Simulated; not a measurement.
# Sr_i (6-fold void) (0) in a 56-atom cell of SrAl2S4 (Cccm), part 2 of 2

How does the lattice of SrAl2S4 (Cccm) respond to Sr_i (6-fold void) at charge 0, and which states lie at the filling edge? The model is a cell of 56 host atoms with 1 Sr put in.

Plane-wave PAW DFT, PBEsol; relaxation and single points of a defect supercell.

So far: Set-up; Relaxation, PBEsol.

### 3. Levels and charges at this geometry

Level of this step: plane-wave PAW DFT, PBEsol; single point of a neutral defect supercell on the structure relaxed with PBEsol.

Defect states can disperse in a cell of this size, so the energy is taken again at a 2×2×2 shifted mesh, on the relaxed structure. This run also reports how far each state near the gap is spread, and the spin density at the nuclei.

The sampling is now a 2×2×2 shifted mesh.

File q0_M2.point/input.yaml:

```yaml
crystal:
  checkpoint: "../q0_M2.relax.run"
  host: checkpoint
basis:
  ecutwfc: 420
  xc_grid: 2
hamiltonian:
  xc: pbesol
kpoints:
  mp_grid: { grid: [2, 2, 2], shift: [0.5, 0.5, 0.5] }
magnetization:
  spin_polarized: true
  initial_magnetization: 2
  spin_locking: { lock_magnetization: hard }
scf:
  occupations: { method: fermi_dirac, width: 0.01 }
  max_iter: 60
output:
  forces: true
  eigenvalues: true
  charged_corrections:
    epsilon: [5.15, 4.65, 4.64]
    static_epsilon: [9.32, 8.46, 7.92]
    defect_position: [0.110877, 0.110877, 0.889123]
  eigenstates: { localisation: true }
  populations: true
  efg: {}
  band_densities: [{ bands: [v1, v1] }, { bands: [c1, c1] }]
  write_density: true
  write_potential: true
  volumetric_format: npy
checkpoint:
  read: "../q0_M2.relax.run"
  write: "../q0_M2.point.run"
  compress: false
  write_wavefunctions: false
  write_every: 100000
```

Command:

```console
$ dft run input.yaml --threads 4 --pin off --max-ram 7536MiB --backend cpu --events-out ev --progress --plain --runs-dir out
```

Numbers of over 12 decimals in the logs are rounded to 6 here.

Output:

```text
[...]
crystal.checkpoint: the structure is that of <dir>, a `relax` run, at its step 7: its result, under pbesol at a charge of 0 e; 57 atoms read, 0 with a starting moment; crystal.structure_sha256 for this input is
Sr: output.efg is read without spin–orbit coupling, which moves field gradients at and beside such atoms by some per cent and up to a factor of two; PAW files take it under magnetization.noncollinear and magnetization.spin_orbit
[...]
Crystal: 57 atoms, lattice volume = 1277.713 Å³
Basis set: ecut = 420 eV, 24919 PW (Γ), exchange–correlation on 200×162×160 points (8 copies of the dense FFT grid, shifted against one another)
Bands: 223, of which v1, the nominal top of the filled ones, is band 165 counted from 1 (164 counted from 0)
Symmetry: 1 space group operations
[...]
k-points: 4 of 8 (time reversal used)
[...]
Stability of the state it starts from, as read at its close in the collinear treatment: not read negative (Ritz values of 1 − χ₀K, real part plus size of imaginary part, from 1.1 to 1.3, by its mixing steps under no symmetry); [...]
Starting moments: Σ|m| = 2 μB on 57 of 57 sites; this step starts from the density that it was given
[...]
iter 1 solved again at ethr=7.02e-6 eV; its pass at ethr=3.10e-3 eV (dr2=2.32e-2 eV) is discarded
[...]
SCF iter   9: F=-68220.743428 eV  HF=-68220.743428 eV  |F-HF|=1.34e-9  |Δ(HF+E_count)|=   2.12e-8  Δρ=2.15e-7 (↑2.15e-7 ↓1.38e-7)  dr2=5.10e-9  dr2_m=9.63e-11  M=2.000 μB ∫|m|=2.065 μB  ethr=8.09e-12  ⟨swp⟩=9.0  Hψ=10074  notcnv=0
SCF 1 converged in 9 iterations: F = -68220.743428 eV  dr2 = 5.10e-9
[...]
SCF converged after 9 iterations
[...]
Magnetization: 2.0000 μB (166.0000 up, 164.0000 down)
Absolute magnetization: 2.0647 μB (∫|ρ↑−ρ↓|, with the PAW one-centre terms)
[...]
Per-site moments (μB) at R_I (Å): [(0.016386, 1.254555), (0.078302, 1.220835), (0.078226, 1.221729), [... 54 left out ...]
Free energy (F): -68220.743428 eV
[...]
Internal energy: -68220.741443 eV  (E = F + TS)
E sigma→0 (E₀):  -68220.742435 eV
Entropy (-TS):   -0.001985 eV (-0.035 meV/atom)
Fermi energy:    8.609005 (↑ 8.718647, ↓ 6.578985) eV
[...]
--- Forces (eV/Å), atoms counted from 1 ---
  atom   1  Sr    -0.01650436     0.00744941    -0.00456949
  atom   2  Sr     0.02713718     0.00462141    -0.02089570
  [... 13 atoms left out ...]
  atom  16  Al     0.01822928     0.05454191     0.02424678
  [... 10 atoms left out ...]
  atom  27  S      0.01642393     0.02976524     0.01442136
  [... 2 atoms left out ...]
  atom  30  S     -0.01957006    -0.03011439    -0.01173345
  [... 3 atoms left out ...]
  atom  34  S      0.03164839     0.04118739     0.00764101
  [... 3 atoms left out ...]
  atom  38  S     -0.03465349    -0.02540143    -0.01706062
  [... 3 atoms left out ...]
  atom  42  S      0.01005111    -0.03008340     0.00082657
  [... 1 atom left out ...]
  atom  44  S     -0.03702234     0.00792737    -0.04119252
  atom  45  S      0.03266054     0.01896785     0.03526771
  atom  46  S      0.01790174     0.00720351     0.06767507
  [... 10 atoms left out ...]
  atom  57  Sr    -0.00603031    -0.00385654     0.00187845
  max |Σ_I F_I| component: 2.18e-6 eV/Å
--- PAW observables at the nuclei: V_zz in 10²¹ V/m², potentials from the cell's mean, atoms counted from 1 ---
  [... 30 lines on atoms farther from the defect left out ...]
  atom  16  Al V_zz =    -1.097852   η = 0.2249   by run symmetry: allowed
            electrostatic potential = -1226.910579 V   contact ρ = 10041.527291 e/Å³   contact ρ_s (e/Å³): all electrons +0.261685, valence +0.265949
  [... 20 lines on atoms farther from the defect left out ...]
  atom  27  S  V_zz =    -4.526886   η = 0.7439   by run symmetry: allowed
[...]
atom  30  S  V_zz =    -4.528950   η = 0.7321   by run symmetry: allowed
[...]
atom  34  S  V_zz =    -4.555494   η = 0.7512   by run symmetry: allowed
[...]
atom  38  S  V_zz =    -4.525265   η = 0.7549   by run symmetry: allowed
[...]
atom  42  S  V_zz =    -4.591307   η = 0.6451   by run symmetry: allowed
[...]
atom  44  S  V_zz =    -4.573468   η = 0.6367   by run symmetry: allowed
[...]
atom  45  S  V_zz =    -4.602503   η = 0.6815   by run symmetry: allowed
[...]
atom  46  S  V_zz =    -4.563264   η = 0.6752   by run symmetry: allowed
[...]
atom  57  Sr V_zz =    +2.711745   η = 0.5913   by run symmetry: allowed
[...]
--- Band table (eV; the first three rows and the last of 8) ---
[...]
[... further k-points left out ...]
--- Löwdin populations: 57 sites ---
  site symbol       q [e]    m [muB]
     0     Sr      8.3452     0.0266
     1     Sr      8.4271     0.1246
  [... 13 atoms left out ...]
    15     Al      2.5083     0.0371
  [... 10 atoms left out ...]
    26      S      6.5880     0.0025
  [... 2 atoms left out ...]
    29      S      6.5864     0.0028
  [... 3 atoms left out ...]
    33      S      6.5892     0.0028
  [... 3 atoms left out ...]
    37      S      6.5866     0.0028
  [... 3 atoms left out ...]
    41      S      6.5877     0.0035
  [... 1 atom left out ...]
    43      S      6.5875     0.0038
    44      S      6.5898     0.0044
    45      S      6.5888     0.0043
  [... 10 atoms left out ...]
    56     Sr      8.3813     0.0631
  spilling = 0.014930 (of n_electrons = 330.000000)
--- Band densities, each state counted as filled ---
  window                                       electrons  max residual (eV)  cut levels
  bands: [v1, v1]                    1.000000 + 1.000000             3.3e-4           0
  bands: [c1, c1]                    1.000000 + 1.000000             3.1e-4           0
```

Elapsed: 3.5 min, on 4 threads of Arm Neoverse V1, shared host; peak memory 5.5 GiB.

Under PBEsol at a 2×2×2 shifted mesh the largest force component on this structure is 0.07 eV/Å.

From eigenstates.tsv, first k-point; energies on the run's zero. The participation number counts the atoms that a state is spread over, of 57; bands count from 0.

| spin | band | energy (eV) | occupation | participation | largest share on | share |
| --- | --- | --- | --- | --- | --- | --- |
| down | 158 | 4.273 | 1.00 | 21.3 | S49 | 0.12 |
| down | 159 | 4.468 | 1.00 | 36.7 | S55 | 0.04 |
| down | 160 | 4.525 | 1.00 | 35.8 | S36 | 0.05 |
| down | 161 | 4.560 | 1.00 | 35.6 | S50 | 0.04 |
| down | 162 | 4.581 | 1.00 | 37.4 | S54 | 0.04 |
| down | 163 | 4.601 | 1.00 | 37.3 | S29 | 0.04 |
| down | 164 | 8.528 | 0.00 | 18.6 | Sr57 | 0.13 |
| down | 165 | 8.709 | 0.00 | 43.0 | Sr6 | 0.06 |
| down | 166 | 8.825 | 0.00 | 47.3 | Al18 | 0.04 |
| down | 167 | 8.865 | 0.00 | 49.5 | Sr5 | 0.05 |
| down | 168 | 8.885 | 0.00 | 48.6 | Sr8 | 0.05 |
| up | 160 | 4.516 | 1.00 | 35.8 | S36 | 0.05 |
| up | 161 | 4.551 | 1.00 | 35.6 | S50 | 0.04 |
| up | 162 | 4.571 | 1.00 | 37.5 | S54 | 0.04 |
| up | 163 | 4.590 | 1.00 | 37.4 | S29 | 0.04 |
| up | 164 | 7.981 | 1.00 | 10.0 | Sr57 | 0.18 |
| up | 165 | 8.601 | 1.00 | 41.0 | Sr7 | 0.06 |
| up | 166 | 8.751 | 0.04 | 36.5 | Sr3 | 0.07 |
| up | 167 | 8.783 | 0.00 | 48.9 | Al18 | 0.03 |
| up | 168 | 8.823 | 0.00 | 51.3 | Sr8 | 0.04 |
| up | 169 | 8.867 | 0.00 | 43.6 | Sr5 | 0.06 |
| up | 170 | 8.909 | 0.00 | 52.7 | Sr8 | 0.03 |

Under PBEsol at the first k-point of a 2×2×2 shifted mesh, the highest filled state is spin up, spread over 41 of 57 atoms, and the lowest empty one, 0.07 eV below it, is spin down, spread over 19 of 57 atoms.

Valence electrons by atom (Löwdin), nearest atoms first, with the excess over far atoms of the same element, which can also hold differences between inequivalent host sites (the log counts sites from 0):

| atom | distance from the centre (Å) | electrons | excess |
| --- | --- | --- | --- |
| Sr57 | 0.29 | 8.381 | 0.045 |
| S30 | 2.88 | 6.586 | 0.025 |
| S27 | 2.89 | 6.588 | 0.027 |
| S45 | 2.99 | 6.590 | 0.029 |
| S46 | 2.99 | 6.589 | 0.028 |
| S44 | 3.17 | 6.588 | 0.026 |
| S42 | 3.18 | 6.588 | 0.026 |
| S34 | 3.35 | 6.589 | 0.028 |

The largest moments in the atoms' spheres: Sr57 0.13, Sr2 0.08, Sr3 0.08, Sr7 0.02, Sr6 0.02, Sr1 0.02 μB.

Isotropic hyperfine couplings from the contact spin densities (Fermi contact term with core polarisation, no dipolar part), the largest:

| atom | isotope | distance from the centre (Å) | contact spin density (e/Å³) | A (MHz) |
| --- | --- | --- | --- | --- |
| Sr3 | 87Sr | 3.58 | 2.79 | -40.2 |
| Sr2 | 87Sr | 3.58 | 2.78 | -40.0 |
| Al20 | 27Al | 4.95 | 0.434 | 37.5 |
| Al24 | 27Al | 4.96 | 0.422 | 36.4 |
| Al10 | 27Al | 4.62 | 0.415 | 35.9 |
| Al15 | 27Al | 4.63 | 0.402 | 34.7 |
| Al17 | 27Al | 4.96 | 0.327 | 28.3 |
| Al9 | 27Al | 3.44 | 0.315 | 27.2 |
| Al21 | 27Al | 4.96 | 0.288 | 24.9 |
| Sr57 | 87Sr | 0.29 | 1.59 | -23.0 |

Spin density in the ac plane at fractional y = 0.111, through the centre, with atoms of Sr and Al and S within 0.45 Å of it.

Ten even steps from '0' (-0.26 × 1e-2 e/Å³) to '9' (1.89 × 1e-2 e/Å³), each cell a mean:
```
33311332222222111111111111111112222211222
34663574322222111111111111111111222112222
23697478532222111111111111111111121111232
22244003432222211111111111111111111111122
11112212222222332111111111111111111222111
01111233332222222221111111111111111122221
21111123332222222211111111111111111112222
22110012222111111111111111111111111111122
12221111111100011111111110111111111111111
11123211111100001111111111111111111111111
11112211111111122111111111111111111111111
11111111111111112111111111111111111111111
11111111111122111111111111111122211111111
11111111111222222211111111221122221122211
11111211111122111222111221122111221112321
11111221111122211122111111011111111111232
11111122111112222111111111111111111112222
10111112211111222211111111111111111111221
11232211111111112221100111111111111111111
11133211111111111111111111111111111111111
10001111111111111111111110111112221111111
11000111111111111111111111111112221111111
21111111111111111111111111111112221001122
22111222222211111111111111111112222101222
```
Columns run along a (14.7 Å), rows up along c (11.9 Å). Atoms in or near the plane, at fractional coordinates: Sr at (0.62, 0.37), Sr at (0.63, 0.87), Al at (0.88, 0.38), Al at (0.88, 0.88), Al at (0.37, 0.37), Al at (0.37, 0.87), S at (0.34, 0.07), S at (0.34, 0.58), S at (0.08, 0.17), S at (0.08, 0.67), S at (0.58, 0.17), S at (0.58, 0.66), Sr at (0.12, 0.88).

Valence density in the ac plane at fractional y = 0.111, through the centre, with atoms of Sr and Al and S within 0.45 Å of it. It is the smooth field of the valence electrons, not physical close to the nuclei.

Values in e/Å³, 13 rows by 16 columns, each cell a mean:
```
0.2 1.2 0.6 0.1 0.1 0.2 0.5 0.3 0.2 1.2 0.6 0.1 0.1 0.2 0.3 0.2
0.1 1.6 2.2 0.5 0.1 0.1 0.1 0.2 0.1 1.6 2.2 0.5 0.1 0.1 0.1 0.2
0.4 0.3 1.4 0.7 0.1 0.1 0.1 0.3 0.3 0.3 1.5 0.8 0.1 0.1 0.1 0.4
1.0 0.7 0.2 0.1 0.1 0.1 0.1 0.4 1.0 0.7 0.2 0.1 0.1 0.1 0.1 0.3
0.6 1.0 0.4 0.1 0.4 0.7 0.2 0.1 0.7 1.0 0.4 0.1 0.3 0.7 0.2 0.1
0.1 0.3 0.3 0.1 0.2 1.0 0.9 0.2 0.1 0.5 0.4 0.1 0.2 0.9 0.8 0.1
0.0 0.0 0.0 0.0 0.1 0.5 0.8 0.3 0.2 0.4 0.1 0.1 0.1 0.4 0.6 0.2
0.0 0.0 0.0 0.0 0.1 0.1 0.2 0.2 0.2 1.9 1.5 0.1 0.1 0.1 0.2 0.1
0.1 0.0 0.0 0.0 0.1 0.1 0.1 0.2 0.1 0.9 2.3 0.8 0.1 0.1 0.1 0.2
0.7 0.2 0.0 0.0 0.0 0.1 0.1 0.5 0.7 0.3 0.4 0.4 0.1 0.1 0.1 0.4
0.9 0.8 0.2 0.0 0.2 0.2 0.1 0.2 0.9 0.9 0.3 0.1 0.2 0.2 0.1 0.2
0.4 0.9 0.4 0.1 0.3 1.0 0.6 0.1 0.3 0.9 0.5 0.1 0.2 0.8 0.5 0.1
0.1 0.2 0.2 0.1 0.1 0.7 1.0 0.3 0.1 0.2 0.2 0.1 0.1 0.5 0.7 0.2
```
Columns run along a (14.7 Å), rows up along c (11.9 Å). Atoms in or near the plane, at fractional coordinates: Sr at (0.62, 0.37), Sr at (0.63, 0.87), Al at (0.88, 0.38), Al at (0.88, 0.88), Al at (0.37, 0.37), Al at (0.37, 0.87), S at (0.34, 0.07), S at (0.34, 0.58), S at (0.08, 0.17), S at (0.08, 0.67), S at (0.58, 0.17), S at (0.58, 0.66), Sr at (0.12, 0.88).

Electrostatic potential energy in the ac plane at fractional y = 0.111, through the centre, with atoms of Sr and Al and S within 0.45 Å of it. With pseudopotentials it is smooth inside the atoms' cores, unlike the true potential.

Ten even steps from '0' (-47 eV) to '9' (10 eV), each cell a mean:
```
98766789999988788889987666899999876788999
98610148999976667899987300368999866667899
98720003799986676689998500005899976786689
99862000489998677668999840001689997677678
99997421478999876667899986212689999876678
76789877788999998778777899877789999998888
52247999999999999998732469999999999999998
73224899999999999999842336999999999999999
97433689999975689999984323799999876789999
99876789999973236999998755799999974358999
99999999999986323699999998999999986335899
99999999999998743689998889999999988766899
99999999999987888889987667899999876788999
99999999999876667899987300378999866667899
99999999999986676689998400016899976786689
99999999999997677678999740001789997677679
99999999999999866668899986212689999876678
77899999999999988778777898877789999998888
42358999999999999998632469999999999999998
62334899999999999999842336999999999999999
96323699999986679999985324799999987799999
99765789999984336899999766899999985468999
99999999999997322589999999999999997546899
99889999999998753589998889999999988877899
```
Columns run along a (14.7 Å; values clipped at the 3rd and 97th percentile), rows up along c (11.9 Å). Atoms in or near the plane, at fractional coordinates: Sr at (0.62, 0.37), Sr at (0.63, 0.87), Al at (0.88, 0.38), Al at (0.88, 0.88), Al at (0.37, 0.37), Al at (0.37, 0.87), S at (0.34, 0.07), S at (0.34, 0.58), S at (0.08, 0.17), S at (0.08, 0.67), S at (0.58, 0.17), S at (0.58, 0.66), Sr at (0.12, 0.88).

From the caveats of place-levels on the PBEsol run of this state at a 2×2×2 shifted mesh, each cut to its opening words:

- charge 0 (2 μB): its displacements don't fall off away from the defect: farther atoms stand 0.071 Å off the host's places
- charge 0 (2 μB): its moments are held at its close (magnetization.spin_locking), by a field of 0.095 eV a Bohr magneton, and its energy and levels are of the state that this [...]

### 4. Outcome

| Property | Result |
| --- | --- |
| charge | 0 |
| total moment | 2.00 μB, locked in the input |
| energy over the lowest state of this charge, uncorrected | 0.13 eV |
| energy gained in the first finished relaxation of this state as set up | 2.23 eV, from the start as set up |
| largest displacement from the places given at the start | 0.61 Å |
| neighbours of Sr57 | S 3.06, S 3.07, S 3.07, S 3.08, S 3.11, S 3.11, S 3.11, S 3.12 Å |
| highest filled state at the first k-point | spin up, spread over 41 of 57 atoms |
| lowest empty state at the first k-point | 0.07 eV below it, spin down, spread over 19 of 57 atoms |

At charge 0 the cell relaxes by 2.23 eV from its start (a figure that depends in part on that start) in its first finished relaxation; after the last one (PBEsol) atoms stand up to 0.61 Å from the places given at the start; at the first k-point the highest filled state is spread over 41 of 57 atoms and the lowest empty one lies 0.07 eV below it. place-levels (PBEsol) holds charge 0 at 0 μB (lowest) and 2 μB (0.13 eV over the lowest), and puts (+1/0) at 3.61 eV and (0/−1) at 3.84 eV (with band filling) above the valence top, with a gap of 3.80 eV. Another run of this charge, with another spin or start, lies 0.13 eV lower under PBEsol at a 2×2×2 shifted mesh, a margin that sampling or further relaxation can turn. The energy fell by 2.231 eV from the randomly displaced start; against the sites as typed, Sr3 ends farthest off, by 0.61 Å, once the mean shift is taken out. Under PBEsol the spin or a carrier reads as spread out; as far as it is, those hyperfine couplings shrink as the cell grows and aren't those of a centre alone. What this leaves open: PBEsol makes the gap too small and tends to spread out bound carriers.

[Logs are printed without paths, hosts, clocks, repeated set-up lines and the standing remarks that a program may print on its own settings, such as how far it seeks lower states.]

[Hosts, paths, dates, database ids (printed as entryN), source tags and the programs' standing remarks are cut or masked in the printed files.]

[A defect's name tells the site on which it was built; relaxed atoms can leave that site.]

[For some hosts the program warned that the k-mesh of the response run may be too coarse for force constants and the static dielectric constant; such warnings are not shown here.]
